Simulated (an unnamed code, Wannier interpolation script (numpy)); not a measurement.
**PbSe: Hall response at cheaper and tighter settings**

Aim: repeat the whole chain for PbSe with tighter settings, and see what each step buys.

Calculated with the unnamed code; PBE, plane waves, spinors with spin–orbit coupling; Wannier interpolation.

**1. Set-up**

It takes space group Fm-3m (No. 225, cubic). Conventional cell: a = 6.121 Å, b = 6.121 Å, c = 6.121 Å, α = 90.00°, β = 90.00°, γ = 90.00°. Nearest to Pb lie 6 Se at 3.06 Å. Se has 6 Pb at 3.06 Å nearest. Farther neighbours and most contacts between anions are not listed.

The cell is taken from the Crystallography Open Database. 

**2. Self-consistent run, the unnamed code**

A spin Hall current needs spin–orbit coupling here, so the states are spinors from the start. The run fixes the density and the energy scale for the windows of the Wannier step. A path through the zone is solved too, as a test for the model.

Contents of input.yaml:

```yaml
crystal:
  lattice:
    - [0.0, 3.06065, 3.06065]
    - [3.06065, 0.0, 3.06065]
    - [3.06065, 3.06065, 0.0]
  atoms:
    - { symbol: Pb, position: [0.0, 0.0, 0.0] }
    - { symbol: Se, position: [0.5, 0.5, 0.5] }
kpoints:
  mp_grid: { grid: [5, 5, 5] }
  band_path:
    path:
      - [0.0, 0.0, 0.0]
      - [0.5, 0.0, 0.5]
      - [0.625, 0.25, 0.625]
      - [0.375, 0.375, 0.75]
      - [0.0, 0.0, 0.0]
      - [0.5, 0.5, 0.5]
    npoints: 15
scf:
  occupations: { method: fermi_dirac, width: 0.05 }
  n_extra_bands: 8
  max_iter: 120
hamiltonian:
  xc: pbe
magnetization:
  noncollinear: true
  spin_orbit: true
output:
  write_bands: true
  eigenvalues: true
checkpoint:
  write: ck
```

Run with:

```console
$ dft run input.yaml --threads 4 --pin off --max-ram 9216MiB --backend cpu --events-out ev --progress --plain --runs-dir out
```

Numbers of over 12 decimals in the logs are rounded to 6 here.

Output:

```text
scf.n_extra_bands = 8 over 30 filled bands (N_el = 30.0): the run solves 38 bands
Engine: dft, x86_64-unknown-linux-gnu
Pseudopotentials: kind: paw_fr
Pseudopotential: Pb, paw_fr, valence charge 14, recommended cutoff 420 eV (normal), Pb.paw#standard-fr
Pseudopotential: Se, paw_fr, valence charge 16, recommended cutoff 420 eV (normal), Se.paw#standard-fr
Functional definition: PBE
[...]
k-point 0: bands = [... 26 lower, 7.2725, 7.2725, 7.2725, 7.2725, 12.0597, 12.0597, 14.4217, 14.4217, ... 4 higher]
  k-point 1: bands = [... 26 lower, 7.3548, 7.3548, 7.7658, 7.7658, 10.8883, 10.8883, 12.3971, 12.3971, ... 4 higher]
  k-point 2: bands = [... 26 lower, 7.5489, 7.5489, 8.5470, 8.5470, 9.3915, 9.3915, 10.6596, 10.6596, ... 4 higher]
  k-point 9: bands = [... 26 lower, 5.2325, 5.2325, 7.8852, 7.8852, 10.8393, 10.8393, 13.4286, 13.4286, ... 4 higher]
[key lines of the parts left out:]
SCF converged after 7 iterations
Magnetization: |M| = 0.0000 μB,  M = (+0.0000, +0.0000, +0.0000) μB
Free energy (F): -17415.282262 eV
Fermi energy:    9.011084 eV
```

Run time: 3.9 s. Hardware: 4 threads of Intel Xeon Platinum 8488C (Sapphire Rapids), shared host; peak memory 0.67 GiB.

Numbers from this step:

- Fermi energy: 9.011 eV
- gap, the smaller of mesh and path: 0.205 eV

The run, held to time reversal, converged; its Fermi energy lies at 9.01 eV on this program's zero.

**3. Wannier functions**

Hall sums need up to millions of k-points, far too many to solve directly. Wannier functions carry the Hamiltonian from a coarse mesh to any point. States in the frozen window are kept exactly on the mesh, and the wide outer window gives the s and p orbitals states to project on.

Trial orbitals: Pb 6s, Pb 6p, Se 4s and Se 4p (16 spinor functions). The windows are counted from 8.92 eV, midway between the highest filled and the lowest empty state of the run before: outer to 11.2 eV above it, frozen to 2.0 eV.

input.yaml, the sections that differ from step 2:

```yaml
kpoints:
  mp_grid: { grid: [5, 5, 5] }
checkpoint:
  read: ck
output:
  wannier:
    kmesh: [3, 3, 3]
    projections:
      - { species: Pb, l: s, shell: 6 }
      - { species: Pb, l: p, shell: 6 }
      - { species: Se, l: s, shell: 4 }
      - { species: Se, l: p, shell: 4 }
    seedname: w
    disentanglement: { window: [-4.78, 20.17], frozen_window: [-4.78, 10.9] }
# crystal, scf, hamiltonian, magnetization: as in step 2
```

Output:

```text
[...]
Crystal: 2 atoms, lattice volume = 57.342 Å³
Basis set: ecut = 420 eV, 1139 PW (Γ)
Bands: 38, of which v1, the nominal top of the filled ones, is band 30 counted from 1 (29 counted from 0)
Symmetry: 48 space group operations + 48 with time reversal
[...]
k-points: 10 of 125
Projection manifold: j_resolved (fully-relativistic pseudo-atomic orbitals)
[...]
k-point 0: bands = [... 26 lower, 7.2725, 7.2725, 7.2725, 7.2725, 12.0597, 12.0597, 14.4217, 14.4217, ... 4 higher]
  k-point 1: bands = [... 26 lower, 7.3548, 7.3548, 7.7658, 7.7658, 10.8884, 10.8884, 12.3971, 12.3971, ... 4 higher]
  k-point 2: bands = [... 26 lower, 7.5489, 7.5489, 8.5470, 8.5470, 9.3915, 9.3915, 10.6596, 10.6596, ... 4 higher]
  k-point 9: bands = [... 26 lower, 5.2325, 5.2325, 7.8852, 7.8852, 10.8394, 10.8394, 13.4286, 13.4286, ... 4 higher]
[key lines of the parts left out:]
SCF converged after 3 iterations
Magnetization: |M| = 0.0000 μB,  M = (+0.0000, +0.0000, +0.0000) μB
Free energy (F): -17415.282262 eV
Fermi energy:    9.011100 eV
```

Elapsed: 4 s, on 4 threads; peak memory 0.67 GiB.

The run wrote the overlaps, projections and energies for the next step.

**4. Sums over the zone**

The spin Berry curvature peaks sharply where spin–orbit coupling splits states near the Fermi energy, so the sum is repeated on finer meshes, and a temperature smooths the occupation step.

A script picks the subspace from the projections, lowers the spread by a short descent, and takes spin and orbital operators from the orthonormalised projections. Pairs of states closer than 0.02 eV are damped in the spin and orbital sums (the key broadening serves the optics alone). Meshes are rounded to multiples of the Wannier mesh, and the results are averaged over the point group, which imposes its zeros and equalities. The tops of the windows are set anew from the energies on the Wannier mesh. 

Contents of berry.in:

```
seed = w
model = projections
fermi_energy = 8.91753
temperature = 300
threads = 4
meshes = 27 27 27  60 60 60  90 90 90
reduce_mesh = true
outer_window = -4.78 18.04
frozen_window = -4.78 11.02
subspace_iterations = 15
spread_steps = 150
start = atomic
broadening = 0.1
bands_file = bands.tsv
path = 0 0 0  0.5 0 0.5  0.625 0.25 0.625  0.375 0.375 0.75  0 0 0  0.5 0.5 0.5
check_window = 1.6
```

Run with:

```console
$ python berry.py berry.in
```

Output:

```text
Wannier interpolation of Berry-phase quantities

 bands 50, functions 16, k-points 27 (3 3 3), neighbours 8
 states in the outer window: 18 to 26; frozen: 10 to 12
 subspace: Omega_I = 21.6000 A^2 after 5 iterations; least singular value of the projections 5.58e-01; spread descent 12 steps; share on the trial orbitals 0.9984
 total spread 31.3151 A^2
   n      centre (A)                     spread (A^2)
   1    0.0000    0.0000    0.0000     1.4629
   2    0.0000    0.0000    0.0000     1.4629
   3    0.0000    0.0000    0.0000     2.7007
   4    0.0000    0.0000    0.0000     2.7007
   5    0.0000    0.0000    0.0000     2.7010
   6    0.0000    0.0000    0.0000     2.7010
[...]
sums are averaged over 96 operations of the point group (48 with time reversal)

 bands on the path within 1.6 eV of the Fermi level: miss against the run's own, r.m.s. 99.4 meV, largest 334 meV (300 levels)
 model ready after 0 s

 anomalous Hall conductivity at the Fermi level (S/cm)
   mesh            T = 0: yz          zx          xy    |  T: yz          zx          xy       seconds   points summed
   27   27   27          0.0         0.0         0.0  |         0.0         0.0         0.0       3.0     19683
   60   60   60          0.0         0.0         0.0  |         0.0         0.0         0.0       1.2      6912
   90   90   90          0.0         0.0         0.0  |         0.0         0.0         0.0       3.2     20304
 mesh 27 27 27: spin Hall z:xy x:yz y:zx     326.8     326.8     326.8; orbital    -134.0    -134.0    -134.0; Nernst   0.000   0.000   0.000
 mesh 60 60 60: spin Hall z:xy x:yz y:zx     326.5     326.5     326.5; orbital    -133.6    -133.6    -133.6; Nernst   0.000   0.000   0.000
 mesh 90 90 90: spin Hall z:xy x:yz y:zx     326.5     326.5     326.5; orbital    -133.6    -133.6    -133.6; Nernst   0.000   0.000   0.000
 largest part removed by the averaging on the shifted mesh 27 27 27 (noise of model and mesh): ahc 0, shc 3, ohc 2

 at the Fermi level, T = 300 K: states below 10.000, density of states 0.002 /eV a cell
[...]
plasma energies xx yy zz (eV):    0.085    0.085    0.085
[...]
spin Hall conductivity ((hbar/e) S/cm); rows current, columns field
   x         0.0        0.0        0.0
             0.0        0.0      326.5
             0.0     -326.5        0.0
   y         0.0        0.0     -326.5
             0.0        0.0        0.0
           326.5        0.0        0.0
   z         0.0      326.5        0.0
          -326.5        0.0        0.0
             0.0        0.0        0.0
 orbital (atom-centred) Hall conductivity ((hbar/e) S/cm); rows current, columns field
   x         0.0        0.0        0.0
             0.0        0.0     -133.6
             0.0      133.6        0.0
   y         0.0        0.0      133.6
             0.0        0.0        0.0
          -133.6        0.0        0.0
   z         0.0     -133.6        0.0
           133.6        0.0        0.0
             0.0        0.0        0.0
[...]
done after 8 s
```

Wall time 8.2 s (4 threads); peak memory 0.11 GiB; 28 s of CPU time.

The model misses the run's bands near the Fermi energy by more than 50 meV r.m.s. or 400 meV, so its sums are not taken as properties.

Numbers from this step:

| Property | Result |
| --- | --- |
| least singular value of the projections | 0.5578 |
| miss along the path near the Fermi energy, r.m.s. | 0.09938 eV |
| miss along the path near the Fermi energy, largest | 0.3342 eV |

**5. SCF on spinors, the unnamed code**

The chain is run anew with the self-consistent mesh, the Wannier mesh and the top of the frozen window raised together, so their effects aren't told apart.

input.yaml, the sections that differ from step 3:

```yaml
kpoints:
  mp_grid: { grid: [6, 6, 6] }
  band_path:
    path:
      - [0.0, 0.0, 0.0]
      - [0.5, 0.0, 0.5]
      - [0.625, 0.25, 0.625]
      - [0.375, 0.375, 0.75]
      - [0.0, 0.0, 0.0]
      - [0.5, 0.5, 0.5]
    npoints: 15
output:
  write_bands: true
  eigenvalues: true
checkpoint:
  write: ck
# crystal, scf, hamiltonian, magnetization: as in step 3
```

Run with:

```console
$ dft run input.yaml --threads 4 --pin off --max-ram 9216MiB --backend cpu --events-out ev --progress --plain --runs-dir out
```

Output:

```text
[...]
Crystal: 2 atoms, lattice volume = 57.342 Å³
Basis set: ecut = 420 eV, 1139 PW (Γ)
Bands: 38, of which v1, the nominal top of the filled ones, is band 30 counted from 1 (29 counted from 0)
Symmetry: 48 space group operations + 48 with time reversal
[...]
k-points: 16 of 216
Projection manifold: j_resolved (fully-relativistic pseudo-atomic orbitals)
[...]
k-point 0: bands = [... 26 lower, 7.2641, 7.2641, 7.2641, 7.2641, 12.0615, 12.0615, 14.4239, 14.4239, ... 4 higher]
  k-point 1: bands = [... 26 lower, 7.3213, 7.3213, 7.6260, 7.6260, 11.1749, 11.1749, 12.7882, 12.7882, ... 4 higher]
  k-point 2: bands = [... 26 lower, 7.4766, 7.4766, 8.3010, 8.3010, 9.8117, 9.8117, 11.1006, 11.1006, ... 4 higher]
  k-point 15: bands = [... 26 lower, 5.1542, 5.1542, 7.3304, 7.3304, 11.6728, 11.6728, 13.4148, 13.4148, ... 4 higher]
[key lines of the parts left out:]
SCF converged after 8 iterations
Magnetization: |M| = 0.0000 μB,  M = (+0.0000, +0.0000, +0.0000) μB
Free energy (F): -17415.279264 eV
Fermi energy:    8.915840 eV
```

Run time: 4.2 s. Hardware: 4 threads; peak memory 0.68 GiB.

This step gave:

```
Fermi energy                      : 8.916 eV
gap, the smaller of mesh and path : 0.198 eV
```

The run, held to time reversal, converged; its Fermi energy lies at 8.92 eV on this program's zero.

Against the run before, the free energy moves by 1.5 meV an atom.

**6. Wannier functions**

The Wannier step is made anew for this run.

Trial orbitals: Pb 6s, Pb 6p, Se 4s and Se 4p (16 spinor functions). The windows are counted from the Fermi energy of the run before: outer to 11.2 eV above it, frozen to 2.0 eV.

input.yaml, the sections that differ from step 5:

```yaml
kpoints:
  mp_grid: { grid: [6, 6, 6] }
checkpoint:
  read: ck
output:
  wannier:
    kmesh: [4, 4, 4]
    projections:
      - { species: Pb, l: s, shell: 6 }
      - { species: Pb, l: p, shell: 6 }
      - { species: Se, l: s, shell: 4 }
      - { species: Se, l: p, shell: 4 }
    seedname: w
    disentanglement:
      window: [-4.78, 20.16]
      frozen_window: [-4.78, 10.9]
      conv_tol: 1.0e-07
      mix: 1.0
    minimise: true
    conv_tol: 1.0e-05
    max_iter: 1500
    write_tb: true
# crystal, scf, hamiltonian, magnetization: as in step 5
```

Output:

```text
[...]
Crystal: 2 atoms, lattice volume = 57.342 Å³
Basis set: ecut = 420 eV, 1139 PW (Γ)
Bands: 38, of which v1, the nominal top of the filled ones, is band 30 counted from 1 (29 counted from 0)
Symmetry: 48 space group operations + 48 with time reversal
[...]
k-points: 16 of 216
Projection manifold: j_resolved (fully-relativistic pseudo-atomic orbitals)
[...]
WARN: <dir> 244 periodic images of 230 elements of H(R) lie 4.88e-4 to 1.95e-3 Å beyond their element's nearest image, near the 9.77e-4 Å window within which an element is shared among its images; whether they share it moves the interpolated H(k) by 3.5e-2 eV (Frobenius norm, root mean square over the Brillouin zone); at the model's own mesh points H(k) does not change
[key lines of the parts left out:]
SCF converged after 3 iterations
Magnetization: |M| = 0.0000 μB,  M = (+0.0000, +0.0000, +0.0000) μB
Free energy (F): -17415.279264 eV
Fermi energy:    8.915935 eV
```

Elapsed: 7.1 s, on 4 threads; peak memory 0.71 GiB; 23 s of CPU time.

This step gave:

* gauge-invariant spread: 22.81 Å²
* total spread: 28.06 Å²
* line searches of the spread: 79
* subspace iterations: 13
* mean miss of frozen states between mesh points: 0.008338 eV

**7. Berry-phase sums**

The script again builds its own model from the overlaps and sums it.

Contents of berry.in:

```
seed = w
model = projections
fermi_energy = 8.91580
temperature = 300
threads = 4
meshes = 28 28 28  60 60 60  88 88 88
reduce_mesh = true
outer_window = -4.78 18.03
frozen_window = -4.78 11.15
subspace_iterations = 15
spread_steps = 150
start = atomic
broadening = 0.1
bands_file = bands.tsv
path = 0 0 0  0.5 0 0.5  0.625 0.25 0.625  0.375 0.375 0.75  0 0 0  0.5 0.5 0.5
check_window = 1.6
```

Run with:

```console
$ python berry.py berry.in
```

Output:

```text
Wannier interpolation of Berry-phase quantities

 bands 50, functions 16, k-points 64 (4 4 4), neighbours 8
 states in the outer window: 18 to 26; frozen: 10 to 14
 subspace: Omega_I = 23.3222 A^2 after 8 iterations; least singular value of the projections 5.53e-01; spread descent 14 steps; share on the trial orbitals 0.9992
 total spread 33.0747 A^2
   n      centre (A)                     spread (A^2)
   1    0.0000    0.0000    0.0000     1.5148
   2    0.0000    0.0000    0.0000     1.5148
   3    0.0000    0.0000    0.0000     2.8696
   4    0.0000    0.0000    0.0000     2.8696
   5    0.0000    0.0000    0.0000     2.8697
   6    0.0000    0.0000    0.0000     2.8697
[...]
sums are averaged over 96 operations of the point group (48 with time reversal)

 bands on the path within 1.6 eV of the Fermi level: miss against the run's own, r.m.s. 14.9 meV, largest 42 meV (298 levels)
 model ready after 1 s

 anomalous Hall conductivity at the Fermi level (S/cm)
   mesh            T = 0: yz          zx          xy    |  T: yz          zx          xy       seconds   points summed
   28   28   28          0.0         0.0         0.0  |         0.0         0.0         0.0       3.4     21952
   60   60   60          0.0         0.0         0.0  |         0.0         0.0         0.0       1.2      7680
   88   88   88          0.0         0.0         0.0  |         0.0         0.0         0.0       3.2     20992
 mesh 28 28 28: spin Hall z:xy x:yz y:zx     239.1     239.1     239.1; orbital     -22.1     -22.1     -22.1; Nernst   0.000   0.000   0.000
 mesh 60 60 60: spin Hall z:xy x:yz y:zx     239.4     239.4     239.4; orbital     -22.4     -22.4     -22.4; Nernst   0.000   0.000   0.000
 mesh 88 88 88: spin Hall z:xy x:yz y:zx     239.4     239.4     239.4; orbital     -22.4     -22.4     -22.4; Nernst   0.000   0.000   0.000
 largest part removed by the averaging on the shifted mesh 28 28 28 (noise of model and mesh): ahc 0, shc 1, ohc 1

 at the Fermi level, T = 300 K: states below 10.000, density of states 0.001 /eV a cell
[...]
plasma energies xx yy zz (eV):    0.052    0.052    0.052
[...]
spin Hall conductivity ((hbar/e) S/cm); rows current, columns field
   x         0.0        0.0        0.0
             0.0        0.0      239.4
             0.0     -239.4        0.0
   y         0.0        0.0     -239.4
             0.0        0.0        0.0
           239.4        0.0        0.0
   z         0.0      239.4        0.0
          -239.4        0.0        0.0
             0.0        0.0        0.0
 orbital (atom-centred) Hall conductivity ((hbar/e) S/cm); rows current, columns field
   x         0.0        0.0        0.0
             0.0        0.0      -22.4
             0.0       22.4        0.0
   y         0.0        0.0       22.4
             0.0        0.0        0.0
           -22.4        0.0        0.0
   z         0.0      -22.4        0.0
            22.4        0.0        0.0
             0.0        0.0        0.0
[...]
done after 9 s
```

The job ended after 9.2 s (4 threads; peak memory 0.15 GiB).

The model follows the run's bands within 1.6 eV of the Fermi energy to 15 meV r.m.s. and 42 meV at worst, inside the 50 and 400 meV that were set as limits.

On the meshes from coarse to fine the spin Hall component z:xy at 300 K reads 239, 239 and 239 (hbar/e) S/cm. The last step changes it by under 1 %, so at the Fermi energy the sum has settled for this model.

**8. Self-consistent run, the unnamed code**

The chain is run anew with the self-consistent mesh, the Wannier mesh and the top of the frozen window raised together, so their effects aren't told apart.

input.yaml, the sections that differ from step 6:

```yaml
kpoints:
  mp_grid: { grid: [8, 8, 8] }
  band_path:
    path:
      - [0.0, 0.0, 0.0]
      - [0.5, 0.0, 0.5]
      - [0.625, 0.25, 0.625]
      - [0.375, 0.375, 0.75]
      - [0.0, 0.0, 0.0]
      - [0.5, 0.5, 0.5]
    npoints: 15
output:
  write_bands: true
  eigenvalues: true
checkpoint:
  write: ck
# crystal, scf, hamiltonian, magnetization: as in step 6
```

Run with:

```console
$ dft run input.yaml --threads 4 --pin off --max-ram 9216MiB --backend cpu --events-out ev --progress --plain --runs-dir out
```

Output:

```text
[...]
Crystal: 2 atoms, lattice volume = 57.342 Å³
Basis set: ecut = 420 eV, 1139 PW (Γ)
Bands: 38, of which v1, the nominal top of the filled ones, is band 30 counted from 1 (29 counted from 0)
Symmetry: 48 space group operations + 48 with time reversal
[...]
k-points: 29 of 512
Projection manifold: j_resolved (fully-relativistic pseudo-atomic orbitals)
[...]
k-point 0: bands = [... 26 lower, 7.2744, 7.2744, 7.2744, 7.2744, 12.0638, 12.0638, 14.4256, 14.4256, ... 4 higher]
  k-point 1: bands = [... 26 lower, 7.3066, 7.3066, 7.4871, 7.4871, 11.5143, 11.5143, 13.3000, 13.3000, ... 4 higher]
  k-point 2: bands = [... 26 lower, 7.4015, 7.4015, 7.9755, 7.9755, 10.4646, 10.4646, 11.8593, 11.8593, ... 4 higher]
  k-point 28: bands = [... 26 lower, 4.8223, 4.8223, 8.1782, 8.1782, 10.6731, 10.6731, 13.8492, 13.8492, ... 4 higher]
[key lines of the parts left out:]
SCF converged after 8 iterations
Magnetization: |M| = 0.0000 μB,  M = (+0.0000, +0.0000, +0.0000) μB
Free energy (F): -17415.275128 eV
Fermi energy:    8.922106 eV
```

Elapsed: 5 s, on 4 threads; peak memory 0.69 GiB; 18 s of CPU time.

Numbers from this step:

- Fermi energy: 8.922 eV
- gap, the smaller of mesh and path: 0.204 eV

The run, held to time reversal, converged; its Fermi energy lies at 8.92 eV on this program's zero.

Against the run before, the free energy moves by 2.1 meV an atom.

(Continued in part 2 of 2.)

[Logs and program files are shortened in this print: banners, set-up blocks, solver, clock and traceback lines can be left out without a mark of their own.]

[Logs are printed without paths, hosts, clocks, repeated set-up lines and the standing remarks that a program may print on its own settings, such as how far it seeks lower states.]

[Hosts, paths, dates, database ids (printed as entryN), source tags and the programs' standing remarks are cut or masked in the printed files.]

[Where a cell is said to come from a database of computed structures, the database is the Materials Project.]

[Lattice constants of own cells that a recipe calls measured were typed without a cited source.]
